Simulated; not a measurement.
# The vacancy V_Sr in SrO (Fm-3m) at charge 0

Aim: the structure, spin and electronic states of V_Sr in SrO (Fm-3m) with charge 0. The model is a cell of 64 host atoms with 1 Sr taken out.

Program: an electronic-structure code. Level of theory: plane-wave PAW DFT, r2SCAN; relaxation and single points of a defect supercell. Results are calculated unless marked as measured.

### Step 1. Set-up

The cell holds 63 atoms: 31 Sr and 32 O. Its edges and angles: a = 10.321 Å, b = 10.321 Å, c = 10.321 Å, α = 90.0°, β = 90.0°, γ = 90.0°. It derives from SrO (space group Fm-3m). Nearest the centre at fractional (0.250, 0.500, 0.500): O16 at 2.58 Å, O30 at 2.58 Å, O31 at 2.58 Å, O23 at 2.58 Å, O28 at 2.58 Å, O60 at 2.58 Å, Sr10 at 3.65 Å, Sr4 at 3.65 Å.

Coordinates:

```xyz
63
Lattice="10.3205 0.0000 0.0000 0.0000 10.3205 0.0000 0.0000 0.0000 10.3205" Properties=species:S:1:pos:R:3 pbc="T T T"
Sr    0.0000    0.0000    2.5801
Sr    0.0000    2.5801    0.0000
Sr    2.5801    0.0000    0.0000
Sr    2.5801    2.5801    2.5801
O     0.0000    0.0000    0.0000
O     0.0000    2.5801    2.5801
O     2.5801    0.0000    2.5801
O     2.5801    2.5801    0.0000
Sr    0.0000    0.0000    7.7404
Sr    0.0000    2.5801    5.1603
Sr    2.5801    0.0000    5.1603
Sr    2.5801    2.5801    7.7404
O     0.0000    0.0000    5.1603
O     0.0000    2.5801    7.7404
O     2.5801    0.0000    7.7404
O     2.5801    2.5801    5.1603
Sr    0.0000    5.1603    2.5801
Sr    0.0000    7.7404    0.0000
Sr    2.5801    5.1603    0.0000
Sr    2.5801    7.7404    2.5801
O     0.0000    5.1603    0.0000
O     0.0000    7.7404    2.5801
O     2.5801    5.1603    2.5801
O     2.5801    7.7404    0.0000
Sr    0.0000    5.1603    7.7404
Sr    0.0000    7.7404    5.1603
Sr    2.5801    7.7404    7.7404
O     0.0000    5.1603    5.1603
O     0.0000    7.7404    7.7404
O     2.5801    5.1603    7.7404
O     2.5801    7.7404    5.1603
Sr    5.1603    0.0000    2.5801
Sr    5.1603    2.5801    0.0000
Sr    7.7404    0.0000    0.0000
Sr    7.7404    2.5801    2.5801
O     5.1603    0.0000    0.0000
O     5.1603    2.5801    2.5801
O     7.7404    0.0000    2.5801
O     7.7404    2.5801    0.0000
Sr    5.1603    0.0000    7.7404
Sr    5.1603    2.5801    5.1603
Sr    7.7404    0.0000    5.1603
Sr    7.7404    2.5801    7.7404
O     5.1603    0.0000    5.1603
O     5.1603    2.5801    7.7404
O     7.7404    0.0000    7.7404
O     7.7404    2.5801    5.1603
Sr    5.1603    5.1603    2.5801
Sr    5.1603    7.7404    0.0000
Sr    7.7404    5.1603    0.0000
Sr    7.7404    7.7404    2.5801
O     5.1603    5.1603    0.0000
O     5.1603    7.7404    2.5801
O     7.7404    5.1603    2.5801
O     7.7404    7.7404    0.0000
Sr    5.1603    5.1603    7.7404
Sr    5.1603    7.7404    5.1603
Sr    7.7404    5.1603    5.1603
Sr    7.7404    7.7404    7.7404
O     5.1603    5.1603    5.1603
O     5.1603    7.7404    7.7404
O     7.7404    5.1603    7.7404
O     7.7404    7.7404    5.1603
```

The host's dielectric constants go in as inputs: 3.86 for the electrons alone, 21.43 with the ions, computed on the host (DFPT, PBEsol, on the r2SCAN cell), and a cell off the functional's own equilibrium shifts the ionic part.

The cell's shortest repeat is 10.3 Å.

The run is spin-polarised, with the moment locked to 2 μB.

### Step 2. Relaxing the atoms, r2SCAN

Each atom starts 0.05 Å or so off its site in a random direction: a symmetric start keeps its symmetry, and would miss off-centre moves and Jahn–Teller distortions. Forces are taken at one point at (¼, ¼, ¼). The moment is locked at 2 μB to get this spin state; other moments, where tried, are runs of their own.

Input file q0_M2.relax/input.yaml:

```yaml
crystal:
  lattice:
    - [5.16027195, 0.0, 0.0]
    - [0.0, 5.16027195, 0.0]
    - [0.0, 0.0, 5.16027195]
  atoms:
    - { symbol: Sr, position: [0.0, 0.0, 0.5] }
    - { symbol: Sr, position: [0.0, 0.5, 0.0] }
    - { symbol: Sr, position: [0.5, 0.0, 0.0] }
    - { symbol: Sr, position: [0.5, 0.5, 0.5] }
    - { symbol: O, position: [0.0, 0.0, 0.0] }
    - { symbol: O, position: [0.0, 0.5, 0.5] }
    - { symbol: O, position: [0.5, 0.0, 0.5] }
    - { symbol: O, position: [0.5, 0.5, 0.0] }
  supercell: [2, 2, 2]
  defects: [{ vacancy: 26 }]
basis:
  ecutwfc: 500
  xc_grid: 2
hamiltonian:
  xc: r2scan
  pseudopotentials: { kind: paw, paw: { folder: soft_1 } }
kpoints:
  mp_grid: { grid: [1, 1, 1], shift: [0.25, 0.25, 0.25] }
magnetization:
  spin_polarized: true
  initial_magnetization: 2
  spin_locking: { lock_magnetization: hard }
scf:
  occupations: { method: fixed }
  max_iter: 100
output:
  forces: true
  charged_corrections: { epsilon: 3.86, static_epsilon: 21.43 }
relax:
  f_tol: 0.02
  max_steps: 80
  random_displacement: { amplitude: 0.05, seed: 6030 }
checkpoint:
  write: "../q0_M2.relax.run"
  compress: false
  write_wavefunctions: true
  write_every: 100000
```

Launch:

```sh
$ dft run input.yaml --threads 4 --pin off --max-ram 15073MiB --backend cpu --events-out ev --progress --plain --runs-dir out
```

Numbers of over 12 decimals in the logs are rounded to 6 here.

The log of the run:

```text
[... repeated set-up lines and file paths are left out, and long positions are rounded to six places ...]
Warning: This run holds its total moment fixed (magnetization.spin_locking.lock_magnetization: hard) and mixes its density by anderson or broyden (scf.mixing.algorithm, typed or taken by auto). [...]
Engine: dft, aarch64-unknown-linux-gnu
Pseudopotentials: kind: paw
Pseudopotential: Sr, paw, valence charge 10, recommended cutoff 500 eV (meta_gga), soft_1/Sr.paw
Pseudopotential: O, paw, valence charge 6, recommended cutoff 500 eV (meta_gga), soft_1/O.paw
Functional definition: r2SCAN
  parameter k0 = 0.174
  parameter k1 = 0.065
  parameter a1 = 4.9479
  exchange = r2scan_x(k0 = k0, k1 = k1, a1 = a1)
  correlation = r2scan_c
Crystal: 63 atoms, lattice volume = 1099.279 Å³
Basis set: ecut = 500 eV, 28017 PW (Γ), exchange–correlation on 160×160×160 points (8 copies of the dense FFT grid, shifted against one another)
Bands: 315, of which v1, the nominal top of the filled ones, is band 251 counted from 1 (250 counted from 0)
Symmetry: 1 space group operations
k-points: 1
Non-local potential: Sr, projectors of the file, l = 0: 3, l = 1: 2, l = 2: 2
Non-local potential: O, projectors of the file, l = 0: 2, l = 1: 2, l = 2: 1
PAW form: soft (Blöchl's): semilocal exchange-correlation on the pseudo side does not see the compensation charge
PAW frozen core: Sr, regenerated for the run's functional (the file was generated under x = pbe(κ = 0.804, μ = 0.219515), c = pbe(β = 0.066725))
PAW frozen core: O, regenerated for the run's functional (the file was generated under x = pbe(κ = 0.804, μ = 0.219515), c = pbe(β = 0.066725))
PAW one-centre angular grid: Sr, 302 points (default); XC on 160 Gauss nodes
PAW one-centre angular grid: O, 302 points (default); XC on 160 Gauss nodes
Initial density: superposition of atomic densities (chi_scale 0.1, normalization cell, long waves kept (reshape's long-wave potential 0.37 eV rms))
Starting moments: Σ|m| = 2 μB on 63 of 63 sites
Initial wavefunctions: pseudopotential atomic-orbital guess
Functional: x = r2scan, c = r2scan; τ floored in thin density (d = 2e-4 eV/Å³)
SCF iter   1: F=—  HF=-128505.922273 eV  |F-HF|=—  |Δ(HF+E_count)|=         —  Δρ=4.34e-2 (↑3.75e-2 ↓4.34e-2)  dr2=6.69e1  dr2_τ=6.64e-1  dr2_m=5.53e-1  M=2.000 μB ∫|m|=2.200 μB  β_m=1.20  ethr=3.10e-3  ⟨swp⟩=7.0  Hψ=2430  notcnv=0  defer=116
preconditioner: auto → Resta (q_TF=auto, 2.394 Å⁻¹)  ε∞=3.3  [insulator: Δε(μ)=0.436 eV  Ē_g=15.656 eV  n_scr=250 (ndim 8)  ℏωp=23.5 eV  f_vac=0.002  ε∞_Penn≈3.3]
spin=Collinear: Resta preconditioning applied to the charge; magnetization (m = ρ↑ − ρ↓) channel mixes plain (no charge-response kernel on spin).
SCF iter   2: F=—  HF=-128500.051976 eV  |F-HF|=—  |Δ(HF+E_count)|=    5.87e0  Δρ=1.63e-2 (↑1.60e-2 ↓1.63e-2)  dr2=1.35e1  dr2_τ=2.50e-1  dr2_m=1.28e-2  M=2.000 μB ∫|m|=2.352 μB  β_m=1.20  ethr=3.10e-3  ⟨swp⟩=4.0  Hψ=1209  notcnv=0  defer=123  κ⁻¹=1.0e0(r=1)
SCF iter   3: F=—  HF=-128500.136894 eV  |F-HF|=—  |Δ(HF+E_count)|=   8.49e-2  Δρ=1.06e-2 (↑1.06e-2 ↓1.06e-2)  dr2=6.40e0  dr2_τ=4.40e-2  dr2_m=7.74e-3  M=2.000 μB ∫|m|=2.337 μB  β_m=1.20  ethr=2.68e-3  ⟨swp⟩=2.0  Hψ=677  notcnv=0  defer=123  κ⁻¹=3.2e-2(r=2)
SCF iter   4: F=—  HF=-128501.418133 eV  |F-HF|=—  |Δ(HF+E_count)|=    1.28e0  Δρ=4.56e-3 (↑4.07e-3 ↓4.56e-3)  dr2=9.16e-1  dr2_τ=1.01e-2  dr2_m=2.23e-2  M=2.000 μB ∫|m|=2.415 μB  β_m=1.20  ethr=1.28e-3  ⟨swp⟩=3.5  Hψ=918  notcnv=0  defer=123  κ⁻¹=1.1e-2(r=3)
SCF iter   5: F=—  HF=-128501.535312 eV  |F-HF|=—  |Δ(HF+E_count)|=   1.17e-1  Δρ=3.68e-3 (↑2.27e-3 ↓3.68e-3)  dr2=3.67e-1  dr2_τ=4.45e-3  dr2_m=1.76e-2  M=2.000 μB ∫|m|=2.411 μB  β_m=1.20  ethr=1.82e-4  ⟨swp⟩=3.0  Hψ=1115  notcnv=0  defer=124  κ⁻¹=2.2e-3(r=4)
SCF iter   6: F=—  HF=-128501.540965 eV  |F-HF|=—  |Δ(HF+E_count)|=   5.65e-3  Δρ=2.21e-3 (↑1.76e-3 ↓2.21e-3)  dr2=1.25e-1  dr2_τ=2.89e-3  dr2_m=8.75e-3  M=2.000 μB ∫|m|=2.403 μB  β_m=1.20  ethr=7.31e-5  ⟨swp⟩=2.5  Hψ=933  notcnv=0  defer=124  κ⁻¹=2.1e-3(r=5)
SCF iter   7: F=—  HF=-128501.563240 eV  |F-HF|=—  |Δ(HF+E_count)|=   2.23e-2  Δρ=2.29e-3 (↑1.21e-3 ↓2.29e-3)  dr2=1.14e-1  dr2_τ=1.76e-3  dr2_m=8.94e-3  M=2.000 μB ∫|m|=2.401 μB  β_m=1.20  ethr=2.49e-5  ⟨swp⟩=2.0  Hψ=933  notcnv=0  defer=124  κ⁻¹=2.9e-4(r=6)
SCF iter   8: F=—  HF=-128501.573812 eV  |F-HF|=—  |Δ(HF+E_count)|=   1.06e-2  Δρ=7.22e-4 (↑4.57e-4 ↓7.22e-4)  dr2=1.17e-2  dr2_τ=2.76e-4  dr2_m=1.10e-3  M=2.000 μB ∫|m|=2.399 μB  β_m=1.20  ethr=2.27e-5  ⟨swp⟩=3.0  Hψ=930  notcnv=0  defer=124  κ⁻¹=1.4e-4(r=7)
SCF iter   9: F=—  HF=-128501.576745 eV  |F-HF|=—  |Δ(HF+E_count)|=   2.93e-3  Δρ=4.43e-4 (↑2.40e-4 ↓4.43e-4)  dr2=5.21e-3  dr2_τ=7.04e-5  dr2_m=3.08e-4  M=2.000 μB ∫|m|=2.398 μB  β_m=1.20  ethr=2.33e-6  ⟨swp⟩=2.0  Hψ=927  notcnv=0  defer=124  κ⁻¹=4.2e-5(r=8)
SCF iter  10: F=—  HF=-128501.573667 eV  |F-HF|=—  |Δ(HF+E_count)|=   3.08e-3  Δρ=3.45e-4 (↑1.78e-4 ↓3.45e-4)  dr2=2.71e-3  dr2_τ=4.81e-5  dr2_m=2.32e-4  M=2.000 μB ∫|m|=2.398 μB  β_m=1.20  ethr=1.04e-6  ⟨swp⟩=2.0  Hψ=893  notcnv=0  defer=124  κ⁻¹=2.4e-4(r=8)
SCF iter  11: F=—  HF=-128501.573899 eV  |F-HF|=—  |Δ(HF+E_count)|=   2.32e-4  Δρ=1.64e-4 (↑1.39e-4 ↓1.64e-4)  dr2=9.62e-4  dr2_τ=1.24e-5  dr2_m=1.83e-5  M=2.000 μB ∫|m|=2.397 μB  β_m=1.20  ethr=5.39e-7  ⟨swp⟩=2.0  Hψ=795  notcnv=0  defer=124  κ⁻¹=4.4e-5(r=8)
SCF iter  12: F=—  HF=-128501.574214 eV  |F-HF|=—  |Δ(HF+E_count)|=   3.15e-4  Δρ=1.36e-4 (↑7.01e-5 ↓1.36e-4)  dr2=4.50e-4  dr2_τ=7.18e-6  dr2_m=3.48e-5  M=2.000 μB ∫|m|=2.396 μB  β_m=1.20  ethr=1.92e-7  ⟨swp⟩=2.0  Hψ=895  notcnv=0  defer=124  κ⁻¹=2.2e-4(r=8)
SCF iter  13: F=—  HF=-128501.574266 eV  |F-HF|=—  |Δ(HF+E_count)|=   5.23e-5  Δρ=7.65e-5 (↑5.03e-5 ↓7.65e-5)  dr2=1.84e-4  dr2_τ=2.47e-6  dr2_m=8.76e-6  M=2.000 μB ∫|m|=2.396 μB  β_m=1.20  ethr=8.95e-8  ⟨swp⟩=2.0  Hψ=763  notcnv=0  defer=124  κ⁻¹=1.9e-4(r=8)
SCF iter  14: F=—  HF=-128501.574326 eV  |F-HF|=—  |Δ(HF+E_count)|=   5.94e-5  Δρ=6.99e-5 (↑2.81e-5 ↓6.99e-5)  dr2=1.03e-4  dr2_τ=1.72e-6  dr2_m=1.07e-5  M=2.000 μB ∫|m|=2.396 μB  β_m=1.20  ethr=3.66e-8  ⟨swp⟩=2.0  Hψ=901  notcnv=0  defer=124  κ⁻¹=1.4e-4(r=8)
SCF iter  15: F=—  HF=-128501.574337 eV  |F-HF|=—  |Δ(HF+E_count)|=   1.09e-5  Δρ=2.73e-5 (↑1.96e-5 ↓2.73e-5)  dr2=2.54e-5  dr2_τ=3.06e-7  dr2_m=1.06e-6  M=2.000 μB ∫|m|=2.395 μB  β_m=1.20  ethr=2.06e-8  ⟨swp⟩=2.0  Hψ=918  notcnv=0  defer=124  κ⁻¹=5.7e-5(r=8)
SCF iter  16: F=—  HF=-128501.574344 eV  |F-HF|=—  |Δ(HF+E_count)|=   7.05e-6  Δρ=2.44e-5 (↑1.21e-5 ↓2.44e-5)  dr2=1.31e-5  dr2_τ=2.14e-7  dr2_m=1.18e-6  M=2.000 μB ∫|m|=2.395 μB  β_m=1.20  ethr=1.99e-9  ⟨swp⟩=4.0  Hψ=1769  notcnv=0  κ⁻¹=7.3e-4(r=8)
SCF iter  17: F=-128501.574346 eV  HF=-128501.574346 eV  |F-HF|=1.32e-7  |Δ(HF+E_count)|=   2.16e-6  Δρ=1.32e-5 (↑9.07e-6 ↓1.32e-5)  dr2=4.75e-6  dr2_τ=5.92e-8  dr2_m=1.94e-7  M=2.000 μB ∫|m|=2.395 μB  ethr=1.99e-9  ⟨swp⟩=3.5  Hψ=1520  notcnv=0
SCF 1 converged in 17 iterations: F = -128501.574346 eV  dr2 = 4.75e-6
  greatest PAW one-centre occupation: 0.989 electrons in one spin orbital (limit 2), on the Sr atom at site 10 (counted from 0), in its partial waves of l = 0
relax step   1: F+E_penalty+E_count = -128501.57434608 eV  Δ(F+E_penalty+E_count) = +0.000e0 eV  max|allowed force component| = 1.426e0 eV/Å  Δτ_max = 0.0000 Å  (17 SCF iters, dr2 threshold 1.00e-5 eV, accepted)
[... the SCF cycles and remarks between the steps are left out from here to the last step ...]
relax step   2: F+E_penalty+E_count = -128502.77870696 eV  Δ(F+E_penalty+E_count) = -1.204e0 eV  max|allowed force component| = 3.971e-1 eV/Å  Δτ_max = 0.1949 Å  (14 SCF iters, dr2 threshold 1.00e-4 eV, accepted)
relax step   3: F+E_penalty+E_count = -128503.03370057 eV  Δ(F+E_penalty+E_count) = -2.550e-1 eV  max|allowed force component| = 9.808e-2 eV/Å  Δτ_max = 0.0713 Å  (11 SCF iters, dr2 threshold 9.85e-6 eV, accepted)
relax step   4: F+E_penalty+E_count = -128503.03856091 eV  Δ(F+E_penalty+E_count) = -4.860e-3 eV  max|allowed force component| = 2.039e-2 eV/Å  Δτ_max = 0.0112 Å  (11 SCF iters, dr2 threshold 6.01e-7 eV, accepted)
relax step   5: F+E_penalty+E_count = -128503.03890628 eV  Δ(F+E_penalty+E_count) = -3.454e-4 eV  max|allowed force component| = 2.653e-2 eV/Å  Δτ_max = 0.0107 Å  (11 SCF iters, accepted)
relax step   6: F+E_penalty+E_count = -128503.03891298 eV  Δ(F+E_penalty+E_count) = -6.706e-6 eV  max|allowed force component| = 2.924e-2 eV/Å  Δτ_max = 0.0134 Å  (10 SCF iters, accepted)
relax step   7: F+E_penalty+E_count = -128503.03926593 eV  Δ(F+E_penalty+E_count) = -3.530e-4 eV  max|allowed force component| = 2.005e-3 eV/Å  Δτ_max = 0.0066 Å  (8 SCF iters, dr2 threshold 8.55e-7 eV, accepted)
iter 1 solved again at ethr=9.41e-12 eV; its pass at ethr=3.10e-3 eV (dr2=4.73e-8 eV) is discarded
SCF iter   1: F=—  HF=-128503.039266 eV  |F-HF|=—  |Δ(HF+E_count)|=         —  Δρ=1.65e-6 (↑1.24e-6 ↓1.65e-6)  dr2=4.70e-8  dr2_τ=1.51e-9  dr2_m=5.46e-9  M=2.000 μB ∫|m|=2.387 μB  β_m=1.20  ethr=9.41e-12  ⟨swp⟩=1.0  Hψ=1530  notcnv=0  defer=116
SCF iter   2: F=-128503.039266 eV  HF=-128503.039266 eV  |F-HF|=8.29e-9  |Δ(HF+E_count)|=   1.17e-8  Δρ=8.35e-7 (↑8.35e-7 ↓8.23e-7)  dr2=1.77e-8  dr2_τ=4.15e-10  dr2_m=2.84e-10  M=2.000 μB ∫|m|=2.387 μB  ethr=9.37e-12  ⟨swp⟩=1.5  Hψ=1640  notcnv=0
SCF 8 converged in 2 iterations: F = -128503.039266 eV  dr2 = 1.77e-8
relax step   8: F+E_penalty+E_count = -128503.03926595 eV  Δ(F+E_penalty+E_count) = -1.522e-8 eV  max|allowed force component| = 1.998e-3 eV/Å  Δτ_max = 0.0000 Å  (2 SCF iters, accepted)
NSCF: frozen V_eff on 1 k-points
the band table was solved once a step of the walk had ended and its energy, with any forces and stress, was formed, with the checks that follow a solve (3205 applications of the Hamiltonian). They found nothing against the state; [...]
iter 1 solved again at ethr=3.55e-12 eV; its pass at ethr=3.10e-3 eV (dr2=1.78e-8 eV) is discarded
SCF iter   1: F=—  HF=-128503.039266 eV  |F-HF|=—  |Δ(HF+E_count)|=         —  Δρ=8.34e-7 (↑8.34e-7 ↓8.23e-7)  dr2=1.76e-8  dr2_τ=4.16e-10  dr2_m=2.86e-10  M=2.000 μB ∫|m|=2.387 μB  β_m=1.20  ethr=3.55e-12  ⟨swp⟩=2.0  Hψ=2039  notcnv=0
SCF iter   2: F=-128503.039266 eV  HF=-128503.039266 eV  |F-HF|=5.14e-9  |Δ(HF+E_count)|=   6.08e-9  Δρ=7.63e-7 (↑5.88e-7 ↓7.63e-7)  dr2=1.05e-8  dr2_τ=3.08e-10  dr2_m=8.07e-10  M=2.000 μB ∫|m|=2.387 μB  ethr=3.50e-12  ⟨swp⟩=2.5  Hψ=1093  notcnv=0
SCF 9 converged in 2 iterations: F = -128503.039266 eV  dr2 = 1.05e-8
NSCF: frozen V_eff on 1 k-points
the band table was solved once a step of the walk had ended and its energy, with any forces and stress, was formed, with the checks that follow a solve (2064 applications of the Hamiltonian). They found nothing against the state; [...]
SCF converged after 2 iterations
Stability not checked: this state was not tested for a lower state beside it, because the mixer in use, unlike msr1, does not test its closes by its own steps (another_mixer; see scf.mixing.algorithm and scf.lower_state_search)
Magnetization: 2.0000 μB (252.0000 up, 250.0000 down)
Absolute magnetization: 2.3823 μB (∫|ρ↑−ρ↓|, with the PAW one-centre terms)
Spin contamination: 0.0211 ħ² per cell (⟨S²⟩ above its minimum at these occupations)
Per-site moments (μB) at R_I (Å): [(-0.000121234, 1.062761), (-0.000121204, 1.062747), (-0.000220508, 1.059968), [... 60 left out ...]
Free energy (F): -128503.039266 eV
Harris-Foulkes:  -128503.039266 eV  (|F-HF|=5.14e-9)
Internal energy: -128503.039266 eV  (E = F + TS)
E sigma→0 (E₀):  -128503.039266 eV
Fermi energy:    7.004057 (↑ 6.997644, ↓ 7.004057) eV
--- Per-component energies (eV) ---
  E_band       = -2387.602373
  E_kinetic    = 12734.017656
  E_local      = -29003.151045  (includes V_loc(G=0)·N_el)
  E_nonlocal   = 8865.523886
  E_hartree    = 7968.893322
  E_xc         = -7447.020286
  E_vxc        = -8647.394882  (∫ρ·V_xc dr)
  E_paw        = -89328.304952  (= ΣΔE_a)
  E_vpaw       = -2772.121551  (= ΣTr[D̂ρ^β])
  E_aug_tail   = 0.008674  (compensation charges beyond the density's cutoff)
  E_vtau       = 497.728260  (kinetic-family band-sum trace: ∫τ·v_τ [+ j·A + Jᵃ·Aᵃ] dr)
  E_ewald      = -32287.457283
  E_core_change = -5.549238  (= ΣΔE_core)
  E_smearing   = -0.000000  (= −TS)
  E_closure    = 0.000000  (closes the sum)
  Σ components = -128503.039266   (vs F -128503.039266, Δ=0.00e0)
--- Forces (eV/Å), atoms counted from 1 ---
  atom   1  Sr     0.00091973     0.00023639    -0.00058214
  atom   2  Sr     0.00059846    -0.00070152     0.00008165
  [... 1 atom left out ...]
  atom   4  Sr    -0.00032239    -0.00079420    -0.00071790
  [... 5 atoms left out ...]
  atom  10  Sr     0.00053837    -0.00047043    -0.00145712
  [... 5 atoms left out ...]
  atom  16  O      0.00119334    -0.00070513     0.00000394
  [... 3 atoms left out ...]
  atom  20  Sr     0.00149306    -0.00105820    -0.00027268
  [... 2 atoms left out ...]
  atom  23  O      0.00098101    -0.00021697     0.00049534
  [... 3 atoms left out ...]
  atom  27  Sr     0.00274977    -0.00106973    -0.00059219
  atom  28  O      0.00084172     0.00059072    -0.00008139
  [... 1 atom left out ...]
  atom  30  O      0.00036224    -0.00068419    -0.00091559
  atom  31  O      0.00039999     0.00008383    -0.00066944
  [... 28 atoms left out ...]
  atom  60  O      0.00053583    -0.00107236    -0.00049020
  [... 3 atoms left out ...]
  max |Σ_I F_I| component: 4.74e-2 eV/Å
--- Band table (eV) ---
  k-point 0 ↑: bands = ["-26.2291", "-26.2029", "-26.2028", "-26.1868", [... 307 left out ...] "15.2178", "15.2178", "15.3227", "15.3598"]
  k-point 0 ↓: bands = ["-26.2317", "-26.2058", "-26.2057", "-26.1901", [... 307 left out ...] "15.2286", "15.2286", "15.3311", "15.3594"]
--- Relaxed structure (8 steps of the walk, 8 accepted, 0 SCFs on fresh bases) ---
  F+E_penalty+E_count = -128503.03926595 eV   max|allowed force component| = 1.998e-3 eV/Å
  atoms:
    - { symbol: Sr, position: [0.000584, -0.000447, 0.250077] }
    - { symbol: Sr, position: [0.000588, 0.250034, -0.000406] }
    [... 1 atom left out ...]
    - { symbol: Sr, position: [0.249964, 0.251179, 0.251221] }
    [... 5 atoms left out ...]
    - { symbol: Sr, position: [0.001703, 0.251179, 0.499468] }
    [... 5 atoms left out ...]
    - { symbol: O, position: [0.249484, 0.230156, 0.499011] }
    [... 3 atoms left out ...]
    - { symbol: Sr, position: [0.250347, 0.747955, 0.251725] }
    [... 2 atoms left out ...]
    - { symbol: O, position: [0.249486, 0.498976, 0.230167] }
    [... 3 atoms left out ...]
    - { symbol: Sr, position: [0.250724, 0.748465, 0.748493] }
    - { symbol: O, position: [-0.019365, 0.498962, 0.499011] }
    [... 1 atom left out ...]
    - { symbol: O, position: [0.251173, 0.500664, 0.769548] }
    - { symbol: O, position: [0.251167, 0.769489, 0.500702] }
    [... 28 atoms left out ...]
    - { symbol: O, position: [0.519990, 0.500667, 0.500697] }
    [... 3 atoms left out ...]
```

Wall time 9.2 min (4 threads of Arm Neoverse V2, shared host); peak memory 4.9 GiB.

Step by step:

```
step  energy less that of the first step (eV)  largest force component (eV/Å)
   1                                   0.0000                          1.4257
   2                                  -1.2044                          0.3971
   3                                  -1.4594                          0.0981
   4                                  -1.4642                          0.0204
   5                                  -1.4646                          0.0265
   6                                  -1.4646                          0.0292
   7                                  -1.4649                          0.0020
   8                                  -1.4649                          0.0020
```

The atoms that moved most (Å, from the sites as typed, ahead of the random displacement, the mean shift of all atoms taken out):

```
atom      dx      dy      dz  length
 O28  -0.203  -0.009  -0.009   0.204
 O30   0.009   0.009   0.203   0.204
 O23  -0.009  -0.009  -0.203   0.204
 O31   0.008   0.203   0.009   0.203
 O16  -0.009  -0.203  -0.009   0.203
 O60   0.203   0.009   0.009   0.203
Sr48  -0.019   0.000   0.019   0.027
Sr41  -0.019   0.019   0.000   0.027
```

The largest force component ends at 0.0020 eV/Å, within the tolerance of 0.02 eV/Å. The energy fell by 1.46 eV, counted from the randomly displaced start.

The atoms nearest to the centre after the run:

```
atom  distance (Å)
 O28         2.780
 O31         2.781
 O30         2.782
 O23         2.785
 O16         2.785
 O60         2.786
Sr26         3.618
Sr25         3.618
Sr20         3.621
Sr12         3.622
Sr48         3.625
Sr41         3.625
Sr27         3.627
Sr17         3.628
Sr10         3.628
Sr57         3.630
```

(Part 1 of 2 ends here.)

[Logs are printed without paths, hosts, clocks, repeated set-up lines and the standing remarks that a program may print on its own settings, such as how far it seeks lower states.]

[Hosts, paths, dates, database ids (printed as entryN), source tags and the programs' standing remarks are cut or masked in the printed files.]

[A defect's name tells the site on which it was built; relaxed atoms can leave that site.]

[For some hosts the program warned that the k-mesh of the response run may be too coarse for force constants and the static dielectric constant; such warnings are not shown here.]
